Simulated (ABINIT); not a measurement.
# Quasiparticle gap of NaH (Fm-3m) in ABINIT, part 2 of 3

Aim: the G0W0 gap of NaH (Fm-3m) on PBE, step by step.

ABINIT 10.8.3; PBE and many-body steps on it, plane waves. Known limits of the many-body steps: not at the basis limit; coarse k mesh.

So far. Step 2 (Ground state): The gap is indirect, with the least direct gap 0.88 eV higher.

### 3. Bands along the symmetry lines

Level of this step: DFT, PBE, plane waves, norm-conserving pseudopotentials (ABINIT).

Levels along a band path, at the cheap level, show where the edges lie and whether the meshes to come will hold them.

run.abi reads:

```
acell 3*1.0 Angstrom
rprim 
  -0.000000000000 2.386421665200 2.386421665200
  2.386421665200 -0.000000000000 2.386421665200
  2.386421665200 2.386421665200 -0.000000000000
ntypat 2
znucl 11 1
natom 2
typat 1 2
xred 
  0.000000000000 0.000000000000 0.000000000000
  0.500000000000 0.500000000000 0.500000000000
pp_dirpath "pseudos"
pseudos "Na.upf, H.upf"
ecut 38
iscf -2
irdden 1
kptopt 0
nkpt 50
kpt 
  0.00000000 0.00000000 0.00000000
  0.06250000 0.00000000 0.06250000
  0.12500000 0.00000000 0.12500000
  0.18750000 0.00000000 0.18750000
  0.25000000 0.00000000 0.25000000
  0.31250000 0.00000000 0.31250000
  0.37500000 0.00000000 0.37500000
  0.43750000 0.00000000 0.43750000
  0.50000000 0.00000000 0.50000000
  0.51562500 0.03125000 0.51562500
  0.53125000 0.06250000 0.53125000
  0.54687500 0.09375000 0.54687500
  0.56250000 0.12500000 0.56250000
  0.57812500 0.15625000 0.57812500
  0.59375000 0.18750000 0.59375000
  0.60937500 0.21875000 0.60937500
  0.62500000 0.25000000 0.62500000
  0.37500000 0.37500000 0.75000000
  0.32812500 0.32812500 0.65625000
  0.28125000 0.28125000 0.56250000
  0.23437500 0.23437500 0.46875000
  0.18750000 0.18750000 0.37500000
  0.14062500 0.14062500 0.28125000
  0.09375000 0.09375000 0.18750000
  0.04687500 0.04687500 0.09375000
  0.00000000 0.00000000 0.00000000
  0.06250000 0.06250000 0.06250000
  0.12500000 0.12500000 0.12500000
  0.18750000 0.18750000 0.18750000
  0.25000000 0.25000000 0.25000000
  0.31250000 0.31250000 0.31250000
  0.37500000 0.37500000 0.37500000
  0.43750000 0.43750000 0.43750000
  0.50000000 0.50000000 0.50000000
  0.50000000 0.46875000 0.53125000
  0.50000000 0.43750000 0.56250000
  0.50000000 0.40625000 0.59375000
  0.50000000 0.37500000 0.62500000
  0.50000000 0.34375000 0.65625000
  0.50000000 0.31250000 0.68750000
  0.50000000 0.28125000 0.71875000
  0.50000000 0.25000000 0.75000000
  0.50000000 0.21875000 0.71875000
  0.50000000 0.18750000 0.68750000
  0.50000000 0.15625000 0.65625000
  0.50000000 0.12500000 0.62500000
  0.50000000 0.09375000 0.59375000
  0.50000000 0.06250000 0.56250000
  0.50000000 0.03125000 0.53125000
  0.50000000 0.00000000 0.50000000
istwfk *1
nband 12
nbdbuf 2
tolwfr 1e-08
nstep 40
prtwf 0
prtvol 0
indata_prefix "in"
outdata_prefix "out"
tmpdata_prefix "tmp"
```

On the command line:

```console
OMP_NUM_THREADS=1 mpirun -n 4 abinit run.abi > log
```

Numbers of over 12 decimals in the logs are rounded to 6 here.

The program printed:

```text
.Version 10.8.3 of ABINIT. v10.8.2 released Aug 2026.

 Symmetries : space group Fm -3 m (#225); Bravais cF (face-center cubic)
[... echo of the input left out ...]
== DATASET  1 ==================================================================
-   mpi_nproc: 4, omp_nthreads: 1 (-1 if OMP is not activated)

--- !DatasetInfo
iteration_state: {dtset: 1, }
dimensions: {natom: 2, nkpt: 50, mband: 12, nsppol: 1, nspinor: 1, nspden: 1, mpw: 2085, }
cutoff_energies: {ecut:  38.0, pawecutdg:  -1.0, }
electrons: {nelect:   1.00000000E+01, charge:   0.00000000E+00, occopt:   1.00000000E+00, tsmear:   1.00000000E-02, }

 Real(R)+Recip(G) space primitive vectors, cartesian coordinates (Bohr,Bohr^-1):
 R(1)=  0.0000000  4.5096834  4.5096834  G(1)= -0.1108725  0.1108725  0.1108725
 R(2)=  4.5096834  0.0000000  4.5096834  G(2)=  0.1108725 -0.1108725  0.1108725
 R(3)=  4.5096834  4.5096834  0.0000000  G(3)=  0.1108725  0.1108725 -0.1108725
 Unit cell volume ucvol=  1.8342906E+02 bohr^3
 Angles (23,13,12)=  6.00000000E+01  6.00000000E+01  6.00000000E+01 degrees

 getcut: wavevector=  0.0000  0.0000  0.0000  ngfft=  36  36  36
         ecut(hartree)=     38.000   => boxcut(ratio)=   2.03416

--- Pseudopotential description ------------------------------------------------
- Na Generated using ONCVPSP code by D. R. Hamann
- 11.00000   9.00000  171031                  znucl, zion, pspdat
12 -101130 1 -1 1992                          pspcod,pspxc,lmax,lloc,mmax
     nproj     2     2
  pspatm : epsatm=    9.36084378
         --- l  ekb(1:nproj) -->
             0    2.667291   -0.676599
             1   -6.743718   -2.407365
 pspatm: atomic psp has been read  and splines computed

- H Generated using ONCVPSP code by D. R. Hamann
-  1.00000   1.00000  171031                  znucl, zion, pspdat
12 -101130 1 -1 1166                          pspcod,pspxc,lmax,lloc,mmax
     nproj     2     1
  pspatm : epsatm=    0.36186929
         --- l  ekb(1:nproj) -->
             0   -1.701123   -0.534484
             1   -0.503321
 pspatm: atomic psp has been read  and splines computed

--------------------------------------------------------------------------------

================================================================================
 prteigrs : about to open file out_EIG
 Non-SCF case, kpt    1 (  0.00000  0.00000  0.00000), residuals and eigenvalues=
  2.66E-09  7.76E-10  1.79E-09  3.84E-09  5.73E-10  3.93E-09  3.84E-09  6.07E-09
  5.81E-09  8.46E-09  4.30E-09  1.03E-07
 -1.8628E+00 -8.2977E-01 -8.2977E-01 -8.2977E-01 -1.5514E-01  3.7653E-01
  5.6757E-01  5.6757E-01  5.6757E-01  5.9999E-01  5.9999E-01  5.9999E-01
 Non-SCF case, kpt    2 (  0.06250  0.00000  0.06250), residuals and eigenvalues=
  2.54E-09  2.83E-09  7.32E-10  3.27E-09  3.30E-10  7.50E-10  7.75E-10  3.23E-09
  4.81E-09  4.80E-09  2.13E-09  1.05E-08
 -1.8628E+00 -8.2991E-01 -8.2982E-01 -8.2982E-01 -1.5174E-01  3.6587E-01
[...]
Non-SCF case, kpt    3 (  0.12500  0.00000  0.12500), residuals and eigenvalues=
  3.71E-09  2.93E-09  2.27E-09  7.39E-09  6.19E-10  4.18E-10  9.71E-09  1.72E-09
  4.22E-09  3.23E-09  2.82E-05  2.86E-07
[...]
Non-SCF case, kpt   49 (  0.50000  0.03125  0.53125), residuals and eigenvalues=
[...]
Non-SCF case, kpt   50 (  0.50000  0.00000  0.50000), residuals and eigenvalues=
[...]
-1.8624E+00 -8.3321E-01 -8.3107E-01 -8.3107E-01 -2.5251E-02  1.5457E-01
  3.5667E-01  3.8227E-01  3.8227E-01  4.2878E-01  8.7947E-01  9.4683E-01

--- !ResultsGS
iteration_state: {dtset: 1, }
comment   : Summary of ground state results
lattice_vectors:
- [ -0.0000000,   4.5096834,   4.5096834, ]
- [  4.5096834,  -0.0000000,   4.5096834, ]
- [  4.5096834,   4.5096834,  -0.0000000, ]
lattice_lengths: [   6.37766,    6.37766,    6.37766, ]
lattice_angles: [ 60.000,  60.000,  60.000, ] # degrees, (23, 13, 12)
lattice_volume:   1.8342906E+02
convergence: {deltae:  0.000E+00, res2:  0.000E+00, residm:  9.881E-09, diffor:  0.000E+00, }
etotal    :  -4.63113239E+01
entropy   :   0.00000000E+00
fermie    :  -1.85221226E-02
cartesian_stress_tensor: null
pressure_GPa: null
xred      :
- [  0.0000E+00,   0.0000E+00,   0.0000E+00, Na]
- [  5.0000E-01,   5.0000E-01,   5.0000E-01,  H]
cartesian_forces: null
force_length_stats: {min: null, max: null, mean: null, }

 Integrated electronic density in atomic spheres:
 ------------------------------------------------
 Atom  Sphere_radius  Integrated_density
    1        2.00000          7.95583987
    2        2.00000          1.20983588
================================================================================

 ----iterations are completed or convergence reached----

 Mean square residual over all n,k,spin=   33.167E-10; max=  98.808E-10
 reduced coordinates (array xred) for    2 atoms
       0.000000000000      0.000000000000      0.000000000000
       0.500000000000      0.500000000000      0.500000000000

 cartesian coordinates (angstrom) at end:
[...]
length scales=  1.889726125908  1.889726125908  1.889726125908 bohr
              =  1.000000000000  1.000000000000  1.000000000000 angstroms
 prteigrs : about to open file out_EIG
 Eigenvalues (hartree) for nkpt=  50  k points:
 kpt#   1, nband= 12, wtk=  1.00000, kpt=  0.0000  0.0000  0.0000 (reduced coord)
[...]
kpt#   2, nband= 12, wtk=  1.00000, kpt=  0.0625  0.0000  0.0625 (reduced coord)
[...]
kpt#   3, nband= 12, wtk=  1.00000, kpt=  0.1250  0.0000  0.1250 (reduced coord)
[...]
kpt#  49, nband= 12, wtk=  1.00000, kpt=  0.5000  0.0313  0.5313 (reduced coord)
  -1.86239   -0.83320   -0.83109   -0.83108   -0.02501    0.15538    0.34004    0.37331
   0.40075    0.43954    0.87549    0.94019
 kpt#  50, nband= 12, wtk=  1.00000, kpt=  0.5000  0.0000  0.5000 (reduced coord)
  -1.86239   -0.83321   -0.83107   -0.83107   -0.02525    0.15457    0.35667    0.38227
   0.38227    0.42878    0.87947    0.94683

== END DATASET(S) ==============================================================
================================================================================

 -outvars: echo values of variables after computation  --------
            nband          12
             nkpt          50
          spgroup         225
 [... the other variables as echoed above ...]

 Calculation completed.
```

The job ended after 5.2 s (4 MPI ranks of Intel Xeon Platinum 8488C (Sapphire Rapids), shared host; peak memory 0.29 GiB).

Numbers from this step:

| Quantity | Value |
| --- | --- |
| gap | 3.829 eV |
| k of the valence top | 0.5, 0.25, 0.75 |
| k of the conduction bottom | 0.5, 0.5, 0.5 |
| least direct gap | 4.708 eV |

The gap is 3.829 eV, as in the run before at this level.

The electronic bands at the labelled points (eV, zero at the top of the highest filled band; v1 is the highest filled band, c1 the lowest empty one):

| point | v4 | v3 | v2 | v1 | c1 | c2 | c3 | c4 |
| --- | --- | --- | --- | --- | --- | --- | --- | --- |
| Γ | -22.08 | -22.08 | -22.08 | -3.72 | 10.75 | 15.95 | 15.95 | 15.95 |
| halfway | -22.12 | -22.09 | -22.09 | -2.34 | 7.67 | 11.84 | 12.22 | 12.22 |
| X | -22.17 | -22.11 | -22.11 | -0.18 | 4.71 | 10.21 | 10.91 | 10.91 |
| halfway | -22.16 | -22.12 | -22.11 | -0.14 | 4.89 | 8.29 | 11.06 | 11.50 |
| U | -22.15 | -22.13 | -22.10 | -0.12 | 5.42 | 6.49 | 11.51 | 12.12 |
| jump to K | -22.15 | -22.13 | -22.10 | -0.12 | 5.42 | 6.49 | 11.51 | 12.12 |
| halfway | -22.14 | -22.10 | -22.08 | -2.18 | 7.15 | 9.23 | 14.37 | 14.60 |
| Γ | -22.08 | -22.08 | -22.08 | -3.72 | 10.75 | 15.95 | 15.95 | 15.95 |
| halfway | -22.13 | -22.08 | -22.08 | -2.66 | 7.41 | 11.80 | 14.30 | 14.30 |
| L | -22.18 | -22.09 | -22.09 | -0.88 | 3.83 | 11.04 | 13.66 | 13.66 |
| halfway | -22.16 | -22.11 | -22.10 | -0.50 | 4.63 | 7.97 | 11.28 | 15.29 |
| W | -22.14 | -22.14 | -22.11 | 0.00 | 6.13 | 6.13 | 8.60 | 16.82 |
| halfway | -22.16 | -22.12 | -22.11 | -0.09 | 5.06 | 7.94 | 9.37 | 13.98 |
| X | -22.17 | -22.11 | -22.11 | -0.18 | 4.71 | 10.21 | 10.91 | 10.91 |

The electronic bands as a text plot (rows in eV, shown from -8.0 to 9.8 only):

```
    9.5 |  ++         +         +  ++    ++         +   +    ++++
    8.7 |    +                             +         +   ++++ +
    8.0 |     ++       ++     ++ ++                   +      +
    7.2 |                +  ++  +           +          +    +
    6.5 |       ++        +   ++                        ++++
    5.7 |         +       ++++               ++         ++ ++
    5.0 |          +++++++                     +       +     ++++
    4.3 |                                       +   +++
    3.5 |                                        +++
    2.8 |
    2.0 |
    1.3 |
    0.5 |
   -0.2 |          *********                          ***********
   -0.9 |         *         **                  ******
   -1.7 |       **            **               *
   -2.4 |     **                *           ***
   -3.2 |  ***                   ****    ***
   -3.9 |**                          ****
   -4.7 |
   -5.4 |
   -6.1 |
   -6.9 |
   -7.6 |
         Γ           X  U|K            Γ         L        W     X
```

### 4. Empty states on the mesh, 4×4×4 mesh, 29 bands

The sums over transitions need many empty states on a uniform mesh; this step solves for them.

run.abi reads:

```
acell 3*1.0 Angstrom
rprim 
  -0.000000000000 2.386421665200 2.386421665200
  2.386421665200 -0.000000000000 2.386421665200
  2.386421665200 2.386421665200 -0.000000000000
ntypat 2
znucl 11 1
natom 2
typat 1 2
xred 
  0.000000000000 0.000000000000 0.000000000000
  0.500000000000 0.500000000000 0.500000000000
pp_dirpath "pseudos"
pseudos "Na.upf, H.upf"
ecut 38
ngkpt 4 4 4
nshiftk 1
shiftk 0 0 0
kptopt 1
chksymbreak 0
iscf -2
irdden 1
istwfk *1
nband 29
nbdbuf 4
tolwfr 1e-09
nstep 60
prtvol 0
indata_prefix "in"
outdata_prefix "out"
tmpdata_prefix "tmp"
```

The program printed:

```text
.Version 10.8.3 of ABINIT. v10.8.2 released Aug 2026.

 Symmetries : space group Fm -3 m (#225); Bravais cF (face-center cubic)
[... echo of the input left out ...]
== DATASET  1 ==================================================================
-   mpi_nproc: 4, omp_nthreads: 1 (-1 if OMP is not activated)

--- !DatasetInfo
iteration_state: {dtset: 1, }
dimensions: {natom: 2, nkpt: 8, mband: 29, nsppol: 1, nspinor: 1, nspden: 1, mpw: 2085, }
cutoff_energies: {ecut:  38.0, pawecutdg:  -1.0, }
electrons: {nelect:   1.00000000E+01, charge:   0.00000000E+00, occopt:   1.00000000E+00, tsmear:   1.00000000E-02, }

 Real(R)+Recip(G) space primitive vectors, cartesian coordinates (Bohr,Bohr^-1):
 R(1)=  0.0000000  4.5096834  4.5096834  G(1)= -0.1108725  0.1108725  0.1108725
 R(2)=  4.5096834  0.0000000  4.5096834  G(2)=  0.1108725 -0.1108725  0.1108725
 R(3)=  4.5096834  4.5096834  0.0000000  G(3)=  0.1108725  0.1108725 -0.1108725
 Unit cell volume ucvol=  1.8342906E+02 bohr^3
 Angles (23,13,12)=  6.00000000E+01  6.00000000E+01  6.00000000E+01 degrees

 getcut: wavevector=  0.0000  0.0000  0.0000  ngfft=  36  36  36
         ecut(hartree)=     38.000   => boxcut(ratio)=   2.03416

--- Pseudopotential description ------------------------------------------------
- Na Generated using ONCVPSP code by D. R. Hamann
- 11.00000   9.00000  171031                  znucl, zion, pspdat
12 -101130 1 -1 1992                          pspcod,pspxc,lmax,lloc,mmax
     nproj     2     2
  pspatm : epsatm=    9.36084378
         --- l  ekb(1:nproj) -->
             0    2.667291   -0.676599
             1   -6.743718   -2.407365
 pspatm: atomic psp has been read  and splines computed

- H Generated using ONCVPSP code by D. R. Hamann
-  1.00000   1.00000  171031                  znucl, zion, pspdat
12 -101130 1 -1 1166                          pspcod,pspxc,lmax,lloc,mmax
     nproj     2     1
  pspatm : epsatm=    0.36186929
         --- l  ekb(1:nproj) -->
             0   -1.701123   -0.534484
             1   -0.503321
 pspatm: atomic psp has been read  and splines computed

--------------------------------------------------------------------------------

================================================================================
 prteigrs : about to open file out_EIG
 Non-SCF case, kpt    1 (  0.00000  0.00000  0.00000), residuals and eigenvalues=
  2.46E-10  9.76E-11  1.91E-10  7.12E-10  9.74E-10  5.91E-11  5.15E-11  2.13E-10
  8.64E-10  4.77E-11  9.47E-11  3.90E-10  5.62E-10  9.49E-11  3.09E-10  5.33E-11
  2.21E-10  6.38E-10  1.93E-11  1.78E-10  2.22E-10  4.56E-10  2.37E-10  4.10E-10
  6.38E-10  3.07E-09  9.31E-09  2.79E-08  2.48E-10
 -1.8628E+00 -8.2977E-01 -8.2977E-01 -8.2977E-01 -1.5514E-01  3.7653E-01
  5.6757E-01  5.6757E-01  5.6757E-01  5.9999E-01  5.9999E-01  5.9999E-01
  6.3341E-01  7.6428E-01  7.6428E-01  8.8343E-01  8.8343E-01  8.8343E-01
  1.2089E+00  1.6376E+00  1.6376E+00  1.6376E+00  1.7229E+00  1.7229E+00
  1.7541E+00  1.7541E+00  1.7541E+00  1.7586E+00  1.8276E+00
 prteigrs : prtvol=0 or 1, do not print more k-points.

--- !ResultsGS
iteration_state: {dtset: 1, }
comment   : Summary of ground state results
lattice_vectors:
- [ -0.0000000,   4.5096834,   4.5096834, ]
- [  4.5096834,  -0.0000000,   4.5096834, ]
- [  4.5096834,   4.5096834,  -0.0000000, ]
lattice_lengths: [   6.37766,    6.37766,    6.37766, ]
lattice_angles: [ 60.000,  60.000,  60.000, ] # degrees, (23, 13, 12)
lattice_volume:   1.8342906E+02
convergence: {deltae:  0.000E+00, res2:  0.000E+00, residm:  9.954E-10, diffor:  0.000E+00, }
etotal    :  -4.63113239E+01
entropy   :   0.00000000E+00
fermie    :  -1.85221226E-02
cartesian_stress_tensor: null
pressure_GPa: null
xred      :
- [  0.0000E+00,   0.0000E+00,   0.0000E+00, Na]
- [  5.0000E-01,   5.0000E-01,   5.0000E-01,  H]
cartesian_forces: null
force_length_stats: {min: null, max: null, mean: null, }

 Integrated electronic density in atomic spheres:
 ------------------------------------------------
 Atom  Sphere_radius  Integrated_density
    1        2.00000          7.95583987
    2        2.00000          1.20983588
================================================================================

 ----iterations are completed or convergence reached----

 Mean square residual over all n,k,spin=   33.301E-11; max=  99.542E-11
 reduced coordinates (array xred) for    2 atoms
       0.000000000000      0.000000000000      0.000000000000
       0.500000000000      0.500000000000      0.500000000000

 cartesian coordinates (angstrom) at end:
    1      0.000000     0.000000     0.000000
    2      2.386422     2.386422     2.386422
 length scales=  1.889726125908  1.889726125908  1.889726125908 bohr
              =  1.000000000000  1.000000000000  1.000000000000 angstroms
 prteigrs : about to open file out_EIG
 Eigenvalues (hartree) for nkpt=   8  k points:
 kpt#   1, nband= 29, wtk=  0.01563, kpt=  0.0000  0.0000  0.0000 (reduced coord)
  -1.86278   -0.82977   -0.82977   -0.82977   -0.15514    0.37653    0.56757    0.56757
   0.56757    0.59999    0.59999    0.59999    0.63341    0.76428    0.76428    0.88343
   0.88343    0.88343    1.20892    1.63758    1.63758    1.63758    1.72294    1.72294
   1.75410    1.75410    1.75410    1.75862    1.82764
 prteigrs : prtvol=0 or 1, do not print more k-points.

== END DATASET(S) ==============================================================
================================================================================

 -outvars: echo values of variables after computation  --------
            nband          29
             nkpt           8
          spgroup         225
 [... the other variables as echoed above ...]

 Calculation completed.
```

The job ended after 2.9 s (4 MPI ranks; peak memory 0.07 GiB; 11 s of CPU time).

This step gave:

| Quantity | Value |
| --- | --- |
| gap | 3.829 eV |
| k of the valence top | -0.25, 0.5, 0.25 |
| k of the conduction bottom | 0.5, 0, 0 |
| least direct gap | 4.708 eV |
| k points computed | 8 |
| lowest point of the top converged band, above the valence top | 38.21 eV |

On this mesh the gap is 3.829 eV.

[end of part 2 of 3]

[Paths, hosts, dates, memory and timing lines, banners, echoed tables and standing remarks are left out of the program output.]

[Logs are printed without paths, hosts, clocks, repeated set-up lines and the standing remarks that a program may print on its own settings, such as how far it seeks lower states.]

[Runs of the session that timed out or met a known fault of the program may be left out.]

[Hosts, paths, dates, database ids (printed as entryN), source tags and the programs' standing remarks are cut or masked in the printed files.]

[G0W0 gaps are taken among the corrected bands and points alone; a level outside them can change the order at an edge.]

[Where the unnamed code stands beside ABINIT at settings called matched, ABINIT's density can come from a denser mesh and the files from another edition; pairs whose starting gaps differed by over 0.03 eV were left out, so agreement reads better than it is.]
